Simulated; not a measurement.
**Monolayer T-MgI2: surface electronic structure**

How far below the vacuum do the levels of monolayer T-MgI2 lie, and where along the normal do they sit?

Program: an electronic-structure code. Level of theory: DFT, PBEsol, plane-wave PAW, default files, scalar-relativistic, in the first sound run; inputs show where later runs differ. Results are calculated unless marked as measured.

The database entry behind the starting cell has ideal inner coordinates that were not refined, so it need not match the best structure at ambient conditions.

## (1) Starting point

Symmetry: P-3m1, No. 164, trigonal system. Conventional cell: a = 4.140 Å, b = 4.140 Å, c = 6.880 Å, α = 90.00°, β = 90.00°, γ = 120.00°. Nearest to I lie 3 Mg at 2.94 Å. Nearest to Mg lie 6 I at 2.94 Å. Farther neighbours and most contacts between anions are not listed.

## (2) The crystal that the slab is cut from

The crystal itself, as given and without relaxation, is the reference for what the surface changes.

Contents of input.yaml:

```yaml
crystal:
  lattice:
    - [4.14, 0.0, 0.0]
    - [-2.07, 3.5853451717, 0.0]
    - [0.0, 0.0, 6.88]
  atoms:
    - { symbol: I, position: [0.6666666667, 0.3333333333, 0.75] }
    - { symbol: I, position: [0.3333333333, 0.6666666667, 0.25] }
    - { symbol: Mg, position: [0.0, 0.0, 0.0] }
kpoints:
  mp_grid: { grid: [12, 12, 4] }
scf:
  occupations: { method: fermi_dirac, width: 0.02 }
  n_extra_bands: 12
hamiltonian:
  xc: pbesol
  pseudopotentials: { kind: paw }
output:
  forces: true
  stress: true
  efg: { contact_densities: true }
  dos:
    projected: true
    de: 0.05
    e_range: [-30, 12]
    nscf_kmesh: { grid: [12, 12, 6] }
```

On the command line:

```
dft run input.yaml --threads 4 --pin off --max-ram 10240MiB --backend cpu --events-out ev --progress --plain --runs-dir out
```

Numbers of over 12 decimals in the logs are rounded to 6 here.

The log of the run:

```text
scf.n_extra_bands = 12 over 22 filled bands (N_el = 44.0): the run solves 34 bands
I: output.efg is read without spin–orbit coupling, which moves field gradients at and beside such atoms by some per cent and up to a factor of two; PAW files take it under magnetization.noncollinear and magnetization.spin_orbit
Engine: dft, x86_64-unknown-linux-gnu
Pseudopotentials: kind: paw
Pseudopotential: I, paw, valence charge 17, recommended cutoff 420 eV (normal), I.paw
Pseudopotential: Mg, paw, valence charge 10, recommended cutoff 420 eV (normal), Mg.paw
Functional definition: PBEsol
  exchange = pbesol_x
  correlation = pbesol_c
Crystal: 3 atoms, lattice volume = 102.122 Å³
Basis set: ecut = 420 eV, 1979 PW (Γ), exchange–correlation on 60×60×96 points (8 copies of the dense FFT grid, shifted against one another)
Bands: 34, of which v1, the nominal top of the filled ones, is band 22 counted from 1 (21 counted from 0)
Symmetry: 12 space group operations
Space group: P-3m1 (ITA 164), of the structure as read, at distance tolerance 4.7e-5 Å
k-points: 69 of 576
Non-local potential: I, projectors of the file, l = 0: 2, l = 1: 2, l = 2: 2, l = 3: 2
Non-local potential: Mg, projectors of the file, l = 0: 3, l = 1: 2, l = 2: 1
PAW form: soft (Blöchl's): semilocal exchange-correlation on the pseudo side does not see the compensation charge
PAW frozen core: I, regenerated for the run's functional, and the local potential with it (the file was generated under x = pbe(κ = 0.804, μ = 0.219515), c = pbe(β = 0.066725))
PAW frozen core: Mg, regenerated for the run's functional, and the local potential with it (the file was generated under x = pbe(κ = 0.804, μ = 0.219515), c = pbe(β = 0.066725))
PAW one-centre angular grid: I, 590 points (default); XC on 64 Gauss nodes
PAW one-centre angular grid: Mg, 110 points (default); XC on 64 Gauss nodes
Initial density: superposition of atomic densities (neutral atoms: chi_scale 0, normalization atom), corrected by the library's trained network
Initial wavefunctions: pseudopotential atomic-orbital guess
Functional: x = pbesol(κ = 0.804, μ = 0.123457), c = pbesol(β = 0.046)
SCF iter   1: F=—  HF=-16779.811233 eV  |F-HF|=—  |Δ(HF+E_count)|=         —  Δρ=1.96e-3  dr2=2.63e-3  ethr=1.77e-3  ⟨swp⟩=7.7  Hψ=12588  notcnv=0  defer=98
preconditioner: auto → Resta (q_TF=auto, 2.371 Å⁻¹)  ε∞=2.3  [insulator: Δε(μ)=3.421 eV  Ē_g=12.673 eV  σ=0.020 eV  W_gap=1.00  n_scr=22 (ndim 8)  ℏωp=14.7 eV  f_vac=0.077  D(μ)=0.00/eV (n_scr^D=0)  ε∞_Penn≈2.3]
SCF iter   2: F=—  HF=-16779.809489 eV  |F-HF|=—  |Δ(HF+E_count)|=   1.74e-3  Δρ=1.13e-3  dr2=1.31e-3  ethr=5.97e-6  ⟨swp⟩=2.1  Hψ=4056  notcnv=0  defer=368
SCF iter   3: F=—  HF=-16779.809808 eV  |F-HF|=—  |Δ(HF+E_count)|=   3.19e-4  Δρ=5.94e-4  dr2=8.56e-4  ethr=2.98e-6  ⟨swp⟩=2.0  Hψ=3877  notcnv=0  defer=368
SCF iter   4: F=—  HF=-16779.809437 eV  |F-HF|=—  |Δ(HF+E_count)|=   3.71e-4  Δρ=2.09e-4  dr2=7.27e-5  ethr=1.95e-6  ⟨swp⟩=3.0  Hψ=3528  notcnv=0  defer=368
SCF iter   5: F=—  HF=-16779.809405 eV  |F-HF|=—  |Δ(HF+E_count)|=   3.15e-5  Δρ=6.27e-5  dr2=5.60e-6  ethr=1.65e-7  ⟨swp⟩=2.0  Hψ=3422  notcnv=0  defer=368
SCF iter   6: F=—  HF=-16779.809404 eV  |F-HF|=—  |Δ(HF+E_count)|=   1.50e-6  Δρ=2.49e-5  dr2=1.40e-6  ethr=1.27e-8  ⟨swp⟩=3.0  Hψ=3284  notcnv=0  defer=368
SCF iter   7: F=-16779.809403 eV  HF=-16779.809403 eV  |F-HF|=7.65e-9  |Δ(HF+E_count)|=   5.35e-7  Δρ=3.22e-6  dr2=2.26e-8  ethr=2.27e-10  ⟨swp⟩=9.7  Hψ=13252  notcnv=0
SCF 1 converged in 7 iterations: F = -16779.809403 eV  dr2 = 2.26e-8
  greatest PAW one-centre occupation: 1.000 electrons in one spin orbital (limit 2), on the Mg atom at site 2 (counted from 0), in its partial waves of l = 0
NSCF: frozen V_eff on 100 k-points
SCF converged after 7 iterations
Free energy (F): -16779.809403 eV
Harris-Foulkes:  -16779.809403 eV  (|F-HF|=7.65e-9)
Internal energy: -16779.809403 eV  (E = F + TS)
E sigma→0 (E₀):  -16779.809403 eV
Fermi energy:    6.585572 eV
--- Per-component energies (eV) ---
  E_band       = -1123.497090
  E_kinetic    = 454.104290
  E_local      = -5736.505916  (includes V_loc(G=0)·N_el)
  E_nonlocal   = -81.246058
  E_hartree    = 2698.468704
  E_xc         = -282.725298
  E_vxc        = -293.700170  (∫ρ·V_xc dr)
  E_paw        = -9755.535521  (= ΣΔE_a)
  E_vpaw       = -863.084062  (= ΣTr[D̂ρ^β])
  E_aug_tail   = 0.000030  (compensation charges beyond the density's cutoff)
  E_ewald      = -4077.252780
  E_core_change = 0.883146  (= ΣΔE_core)
  E_smearing   = -0.000000  (= −TS)
  E_closure    = -0.000000  (closes the sum)
  Σ components = -16779.809403   (vs F -16779.809403, Δ=0.00e0)
--- Forces (eV/Å), atoms counted from 1 ---
  atom   1  I      0.00000000    -0.00000000     0.29458778
  atom   2  I     -0.00000000     0.00000000    -0.29458778
  atom   3  Mg     0.00000000     0.00000000     0.00000000
  max |Σ_I F_I| component: 1.16e-18 eV/Å
--- Stress (GPa, compression-positive) ---
       -0.665776      -0.000000       0.000000
        0.000000      -0.665776       0.000000
        0.000000       0.000000      -1.111508
  P = ⅓ Tr σ = -0.8144 GPa (-8.144 kbar)
--- PAW observables at the nuclei: V_zz in 10²¹ V/m², potentials from the cell's mean, atoms counted from 1 ---
  atom   1  I  V_zz =    -1.667746   η = 0.0000   by run symmetry: allowed
            electrostatic potential = -8886.603892 V   contact ρ = 1601680.093890 e/Å³
  atom   2  I  V_zz =    -1.667746   η = 0.0000   by run symmetry: allowed
            electrostatic potential = -8886.603892 V   contact ρ = 1601680.093890 e/Å³
  atom   3  Mg V_zz =    -0.062155   η = 0.0000   by run symmetry: allowed
            electrostatic potential = -1099.526591 V   contact ρ = 7762.366027 e/Å³
--- Band table (eV; the first three rows and the last of 69) ---
  k-point 0: bands = [... 18 lower, 4.5008, 4.8456, 4.8698, 4.8698, 8.3880, 9.6087, 11.6442, 11.6442, ... 8 higher]
  k-point 1: bands = [... 18 lower, 4.5472, 4.5472, 4.8213, 4.8213, 8.9687, 9.6586, 11.5357, 11.5357, ... 8 higher]
  k-point 2: bands = [... 18 lower, 4.6241, 4.6241, 4.7423, 4.7423, 9.4944, 9.6738, 11.4461, 11.4461, ... 8 higher]
  k-point 68: bands = [... 18 lower, 2.1090, 2.6054, 4.3113, 4.3113, 9.5414, 10.3749, 10.3749, 11.9857, ... 8 higher]
```

It took 4.5 s on 4 threads of Intel Xeon Platinum 8488C (Sapphire Rapids), shared host; peak memory 0.61 GiB; 16 s of CPU time.

Reading the cycles: dr2 is the Hartree energy of the density residual (eV), the measure of convergence; HF is the Harris–Foulkes estimate of the energy, which meets the free energy F at convergence.

This step gave:

```yaml
free_energy: -16779.8094 eV
fermi_energy: 6.586 eV
symmetry_operations: 12
pressure: -0.8144 GPa
gap_on_the_k_mesh: 3.436 eV
zero_of_energy: valence-band maximum
share_of_occupied_states_in_no_projected_shell: 0.0146 of the occupied states in the window
```

Recipe: projected DOS times atomic cross section and asymmetry factor (linear light, 10° from the polarisation), occupied states only, Fermi edge at 300 K, a Lorentzian width of 0.2 eV growing by 0.03 eV per eV of binding energy, and a resolution of 0.3 eV. Curves are cut 10 eV under the photon energy, above any shell that the free atom's threshold puts out of reach, or at the lower edge of the window: 10.2 eV at 21.2 eV, 13.6 eV at 60 eV, 13.6 eV at 1253.6 eV, 13.6 eV at 1486.7 eV and 13.6 eV at 5950 eV. Matrix elements of the solid and inelastic losses aren't modelled, nor non-dipole terms, which matter above 3 keV.

Share of each shell in the spectrum's area (%), by photon energy:

| shell | 21.2 eV | 60 eV | 1253.6 eV | 1486.7 eV | 5950 eV |
| --- | --- | --- | --- | --- | --- |
| I 5s | 0.0 | 39.0 | 32.2 | 32.4 | 43.2 |
| I 5p | 99.7 | 53.8 | 66.7 | 66.6 | 56.3 |
| Mg 3s | 0.3 | 6.1 | 1.1 | 1.0 | 0.5 |

Cross sections used, in Mb an electron:

| shell | 21.2 eV | 60 eV | 1253.6 eV | 1486.7 eV | 5950 eV |
| --- | --- | --- | --- | --- | --- |
| I 5s | - | 0.063 | 0.0013 | 9.6e-4 | 7.1e-5 |
| I 5p | 1.9 | 0.062 | 0.0010 | 7.5e-4 | 3.8e-5 |
| Mg 3s | 0.12 | 0.058 | 2.7e-4 | 1.8e-4 | 4.8e-6 |

## (3) Relaxing the atoms

System of this step: MgI2. The cell holds 3 atoms: 2 I and 1 Mg. Cell: a = 4.140 Å, b = 4.140 Å, c = 18.440 Å, α = 90.0°, β = 90.0°, γ = 120.0°. It derives from MgI2. How the cell was made: sheets cut from a layered crystal; 1 sheet. Regions: L1, 1 atom (1 I); L2, 1 atom (1 Mg); L3, 1 atom (1 I). Vacuum lies along c.

The cut or typed positions aren't at rest, and spectra shift with geometry, so the relaxation comes first. A dispersion term is on.

Contents of input.yaml:

```yaml
crystal:
  lattice:
    - [4.14, 0.0, 0.0]
    - [-2.07, 3.585345172, 0.0]
    - [0.0, 0.0, 18.44]
  atoms:
    - { symbol: I, position: [0.333333333, 0.666666667, 0.593275488] }
    - { symbol: Mg, position: [0.0, 0.0, 0.5] }
    - { symbol: I, position: [0.666666667, 0.333333333, 0.406724512] }
kpoints:
  mp_grid: { grid: [6, 6, 1] }
scf:
  occupations: { method: fermi_dirac, width: 0.02 }
  n_extra_bands: 8
hamiltonian:
  xc: pbesol
  pseudopotentials: { kind: paw }
  dispersion: d3bj
output:
  forces: true
  write_potential: true
  volumetric_format: []
relax:
  f_tol: 0.03
  max_steps: 45
```

The log of the run:

```text
[...]
Crystal: 3 atoms, lattice volume = 273.711 Å³
Basis set: ecut = 420 eV, 5269 PW (Γ), exchange–correlation on 60×60×250 points (8 copies of the dense FFT grid, shifted against one another)
Bands: 30, of which v1, the nominal top of the filled ones, is band 22 counted from 1 (21 counted from 0)
Symmetry: 12 space group operations
[...]
k-points: 7 of 36
[...]
SCF iter   1: F=—  HF=-16780.364961 eV  |F-HF|=—  |Δ(HF+E_count)|=         —  Δρ=1.35e-3  dr2=4.56e-3  ethr=1.77e-3  ⟨swp⟩=10.3  Hψ=1220  notcnv=0
[...]
SCF iter   6: F=-16780.364635 eV  HF=-16780.364635 eV  |F-HF|=3.61e-7  |Δ(HF+E_count)|=   2.10e-6  Δρ=6.30e-6  dr2=1.06e-7  ethr=7.11e-9  ⟨swp⟩=9.0  Hψ=1457  notcnv=0
SCF 1 converged in 6 iterations: F = -16780.364635 eV  dr2 = 1.06e-7
[...]
relax step   1: F+E_penalty+E_count = -16780.36463531 eV  Δ(F+E_penalty+E_count) = +0.000e0 eV  max|allowed force component| = 3.111e-1 eV/Å  Δτ_max = 0.0000 Å  (6 SCF iters, dr2 threshold 2.25e-5 eV, accepted)
[...]
iter 1 solved again at ethr=2.54e-5 eV; its pass at ethr=3.10e-3 eV (dr2=1.12e-2 eV) is discarded
SCF iter   1: F=—  HF=-16780.383351 eV  |F-HF|=—  |Δ(HF+E_count)|=         —  Δρ=2.19e-3  dr2=2.00e-2  ethr=2.54e-5  ⟨swp⟩=2.0  Hψ=946  notcnv=0  defer=21
eigensolver tolerance schedule calibrated: the retry pair's looser diagonalisation under-reported the residual by θ = 0.44 (0.21/decade); ethr = c·dr2/N_el runs at the constant in force after the calibration composes with the one it found (an armed cap, an earlier calibration), c = 2.2e-2
[...]
SCF iter   2: F=—  HF=-16780.378671 eV  |F-HF|=—  |Δ(HF+E_count)|=   4.68e-3  Δρ=9.71e-4  dr2=2.15e-3  ethr=1.01e-5  ⟨swp⟩=3.4  Hψ=432  notcnv=0  defer=21
[...]
SCF iter   5: F=-16780.378154 eV  HF=-16780.378154 eV  |F-HF|=2.70e-7  |Δ(HF+E_count)|=   2.36e-6  Δρ=1.20e-5  dr2=4.13e-7  ethr=3.07e-9  ⟨swp⟩=11.3  Hψ=1343  notcnv=0
SCF 2 converged in 5 iterations: F = -16780.378154 eV  dr2 = 4.13e-7
relax step   2: F+E_penalty+E_count = -16780.37815439 eV  Δ(F+E_penalty+E_count) = -1.352e-2 eV  max|allowed force component| = 1.932e-1 eV/Å  Δτ_max = 0.1021 Å  (5 SCF iters, dr2 threshold 6.05e-6 eV, accepted)
SCF iter   1: F=—  HF=-16780.385923 eV  |F-HF|=—  |Δ(HF+E_count)|=         —  Δρ=8.35e-4  dr2=2.88e-3  ethr=7.12e-5  ⟨swp⟩=5.7  Hψ=590  notcnv=0  defer=19
[...]
SCF iter   4: F=-16780.385182 eV  HF=-16780.385181 eV  |F-HF|=4.95e-7  |Δ(HF+E_count)|=   1.11e-5  Δρ=2.34e-5  dr2=1.40e-6  ethr=5.30e-9  ⟨swp⟩=10.1  Hψ=1435  notcnv=0
SCF 3 converged in 4 iterations: F = -16780.385182 eV  dr2 = 1.40e-6
relax step   3: F+E_penalty+E_count = -16780.38518163 eV  Δ(F+E_penalty+E_count) = -7.027e-3 eV  max|allowed force component| = 1.698e-2 eV/Å  Δτ_max = 0.0404 Å  (4 SCF iters, dr2 threshold 2.33e-6 eV, accepted)
[...]
SCF iter   3: F=-16780.385182 eV  HF=-16780.385182 eV  |F-HF|=8.99e-10  |Δ(HF+E_count)|=   2.32e-7  Δρ=1.00e-6  dr2=4.86e-9  ethr=2.27e-10  ⟨swp⟩=8.0  Hψ=1224  notcnv=0
SCF 4 converged in 3 iterations: F = -16780.385182 eV  dr2 = 4.86e-9
relax step   4: F+E_penalty+E_count = -16780.38518168 eV  Δ(F+E_penalty+E_count) = -5.001e-8 eV  max|allowed force component| = 1.695e-2 eV/Å  Δτ_max = 0.0000 Å  (3 SCF iters, accepted)
NSCF: frozen V_eff on 7 k-points
the band table was solved once a step of the walk had ended and its energy, with any forces and stress, was formed, with the checks that follow a solve (1388 applications of the Hamiltonian). They found nothing against the state; the energy, forces and stress were not computed again (output.eigenvalues in the input reference)
SCF converged after 3 iterations
Free energy (F): -16780.385182 eV
[...]
Internal energy: -16780.385182 eV  (E = F + TS)
E sigma→0 (E₀):  -16780.385182 eV
Fermi energy:    -0.428353 eV
[...]
--- Forces (eV/Å), atoms counted from 1 ---
  atom   1  I     -0.00000000     0.00000000    -0.01694908
  atom   2  Mg     0.00000000     0.00000000     0.00000000
  atom   3  I      0.00000000    -0.00000000     0.01694908
  max |Σ_I F_I| component: 1.16e-18 eV/Å
--- Band table (eV; the first three rows and the last of 7) ---
  k-point 0: bands = [... 18 lower, -2.5352, -2.5352, -2.2427, -2.2427, 1.8338, 2.5829, 3.8230, 3.9203, ... 4 higher]
  k-point 1: bands = [... 18 lower, -3.0484, -2.8362, -2.7684, -2.3295, 2.5053, 3.2070, 3.9109, 3.9657, ... 4 higher]
  k-point 2: bands = [... 18 lower, -3.7818, -3.2702, -2.8169, -2.5785, 1.8350, 3.2052, 3.7466, 4.7195, ... 4 higher]
  k-point 6: bands = [... 18 lower, -4.7533, -4.2195, -3.0188, -3.0188, 2.2502, 4.2302, 4.2302, 5.7441, ... 4 higher]
--- Relaxed structure (4 steps of the walk, 4 accepted, 0 SCFs on fresh bases) ---
  F+E_penalty+E_count = -16780.38518168 eV   max|allowed force component| = 1.695e-2 eV/Å
  atoms:
    - { symbol: I, position: [0.333333, 0.666667, 0.589931] }
    - { symbol: Mg, position: [0, 0, 0.5] }
    - { symbol: I, position: [0.666667, 0.333333, 0.410069] }
```

Elapsed: 2.4 s, on 4 threads; peak memory 0.61 GiB; 8.1 s of CPU time.

Step by step:

| step | energy less that of the first step (eV) | largest force component (eV/Å) |
| --- | --- | --- |
| 1 | 0.0000 | 0.3111 |
| 2 | -0.0135 | 0.1932 |
| 3 | -0.0205 | 0.0170 |
| 4 | -0.0205 | 0.0169 |

Forces are held to the 12 operations that the run works with; a distortion that breaks them can't arise in this run.

The atoms that moved most (Å):

| atom | dx | dy | dz | length |
| --- | --- | --- | --- | --- |
| I1 | 0.000 | 0.000 | -0.062 | 0.062 |
| I3 | 0.000 | 0.000 | 0.062 | 0.062 |

Final coordinates:

```xyz
3
Lattice="4.1400 0.0000 0.0000 -2.0700 3.5853 0.0000 0.0000 0.0000 18.4400" Properties=species:S:1:pos:R:3
I     0.0000    2.3902   10.8783
Mg    0.0000    0.0000    9.2200
I     2.0700    1.1951    7.5617
```

This step gave:

```
free energy                                                         : -16780.3852 eV
Fermi energy                                                        : -0.4284 eV
gap on the k-mesh                                                   : 3.636 eV
ionisation potential, upper face                                    : 6.415 eV
upper vacuum level less the lowest empty level (Kohn–Sham affinity) : 2.779 eV
ionisation potential, lower face                                    : 6.415 eV
```

The relaxation ends 6.8 meV an atom lower, with a largest force component of 0.017 eV/Å.

## (4) Bands by layer

The main run: bands along the zone's path, the projected DOS and the planar potential.

Contents of input.yaml:

```yaml
crystal:
  lattice:
    - [4.1400000002, 0.0, 0.0]
    - [-2.0700000001, 3.5853451718, 0.0]
    - [0.0, 0.0, 18.44]
  atoms:
    - { symbol: I, position: [0.3333333333, 0.6666666667, 0.5899306852] }
    - { symbol: Mg, position: [0.0, 0.0, 0.5] }
    - { symbol: I, position: [0.6666666667, 0.3333333333, 0.4100693148] }
kpoints:
  mp_grid: { grid: [6, 6, 1] }
scf:
  occupations: { method: fermi_dirac, width: 0.02 }
  n_extra_bands: 8
hamiltonian:
  xc: pbesol
  pseudopotentials: { kind: paw }
output:
  forces: true
  write_potential: true
  volumetric_format: []
  efg: { contact_densities: true }
  dos:
    projected: true
    de: 0.05
    e_range: [-30, 12]
    method: { smearing: { sigma: 0.12, scheme: gaussian } }
  eigenstates:
    kpoints:
      - [0.33333333, 0.33333333, 0.0]
      - [0.31666667, 0.31666667, 0.0]
      - [0.3, 0.3, 0.0]
      - [0.28333333, 0.28333333, 0.0]
      - [0.26666667, 0.26666667, 0.0]
      - [0.25, 0.25, 0.0]
      # [... 40 more points ...]
      - [0.36666667, 0.26666667, 0.0]
      - [0.35, 0.3, 0.0]
    e_range: [-8.0, 6.0]
    unfold:
      supercell_matrix: [[1, 0, 0], [0, 1, 0], [0, 0, 1]]
      layers:
        axis: 3
        edges: [0.19315, 0.432552, 0.467462, 0.532538, 0.567448, 0.80685]
```

The log of the run:

```text
[...]
Crystal: 3 atoms, lattice volume = 273.711 Å³
Basis set: ecut = 420 eV, 5269 PW (Γ), exchange–correlation on 60×60×250 points (8 copies of the dense FFT grid, shifted against one another)
Bands: 30, of which v1, the nominal top of the filled ones, is band 22 counted from 1 (21 counted from 0)
Symmetry: 12 space group operations
[...]
k-points: 7 of 36
[...]
SCF iter   1: F=—  HF=-16779.802204 eV  |F-HF|=—  |Δ(HF+E_count)|=         —  Δρ=1.34e-3  dr2=3.70e-3  ethr=1.77e-3  ⟨swp⟩=10.6  Hψ=1248  notcnv=0
[...]
SCF iter   7: F=-16779.802310 eV  HF=-16779.802310 eV  |F-HF|=1.43e-8  |Δ(HF+E_count)|=   5.77e-8  Δρ=1.55e-6  dr2=3.13e-8  ethr=2.27e-10  ⟨swp⟩=16.7  Hψ=1660  notcnv=0
SCF 1 converged in 7 iterations: F = -16779.802310 eV  dr2 = 3.13e-8
[...]
SCF converged after 7 iterations
Free energy (F): -16779.802310 eV
[...]
Internal energy: -16779.802310 eV  (E = F + TS)
E sigma→0 (E₀):  -16779.802310 eV
Fermi energy:    -0.428181 eV
[...]
--- Forces (eV/Å), atoms counted from 1 ---
  atom   1  I      0.00000000     0.00000000     0.02904063
  atom   2  Mg     0.00000000     0.00000000     0.00000000
  atom   3  I     -0.00000000    -0.00000000    -0.02904063
  max |Σ_I F_I| component: 1.16e-18 eV/Å
[...]
atom   1  I  V_zz =    -5.378715   η = 0.0000   by run symmetry: allowed
            electrostatic potential = -8878.844419 V   contact ρ = 1601676.887904 e/Å³
  atom   2  Mg V_zz =    -0.000381   η = 0.0000   by run symmetry: allowed
            electrostatic potential = -1091.870509 V   contact ρ = 7762.409243 e/Å³
  atom   3  I  V_zz =    -5.378715   η = 0.0000   by run symmetry: allowed
            electrostatic potential = -8878.844419 V   contact ρ = 1601676.887904 e/Å³
--- Band table (eV; the first three rows and the last of 7) ---
  k-point 0: bands = [... 18 lower, -2.5351, -2.5351, -2.2425, -2.2425, 1.8340, 2.5831, 3.8259, 3.9210, ... 4 higher]
  k-point 1: bands = [... 18 lower, -3.0482, -2.8360, -2.7683, -2.3293, 2.5055, 3.2072, 3.9115, 3.9664, ... 4 higher]
  k-point 2: bands = [... 18 lower, -3.7816, -3.2701, -2.8168, -2.5784, 1.8352, 3.2053, 3.7467, 4.7197, ... 4 higher]
  k-point 6: bands = [... 18 lower, -4.7532, -4.2193, -3.0187, -3.0187, 2.2504, 4.2304, 4.2304, 5.7443, ... 4 higher]
```

The job ended after 3.9 s (4 threads; peak memory 0.69 GiB).

This step gave:

```yaml
free_energy: -16779.8023 eV
fermi_energy: -0.4282 eV
share_of_occupied_states_in_no_projected_shell: 0.0144 of the occupied states in the window
```

(Continued in part 2 of 3.)

[Logs are printed without paths, hosts, clocks, repeated set-up lines and the standing remarks that a program may print on its own settings, such as how far it seeks lower states.]

[Hosts, paths, dates, database ids (printed as entryN), source tags and the programs' standing remarks are cut or masked in the printed files.]

[Maps of the electrostatic potential energy from the program leave out the sawtooth potential of an applied field or a dipole correction, so their vacuum need not be flat; work functions include it.]
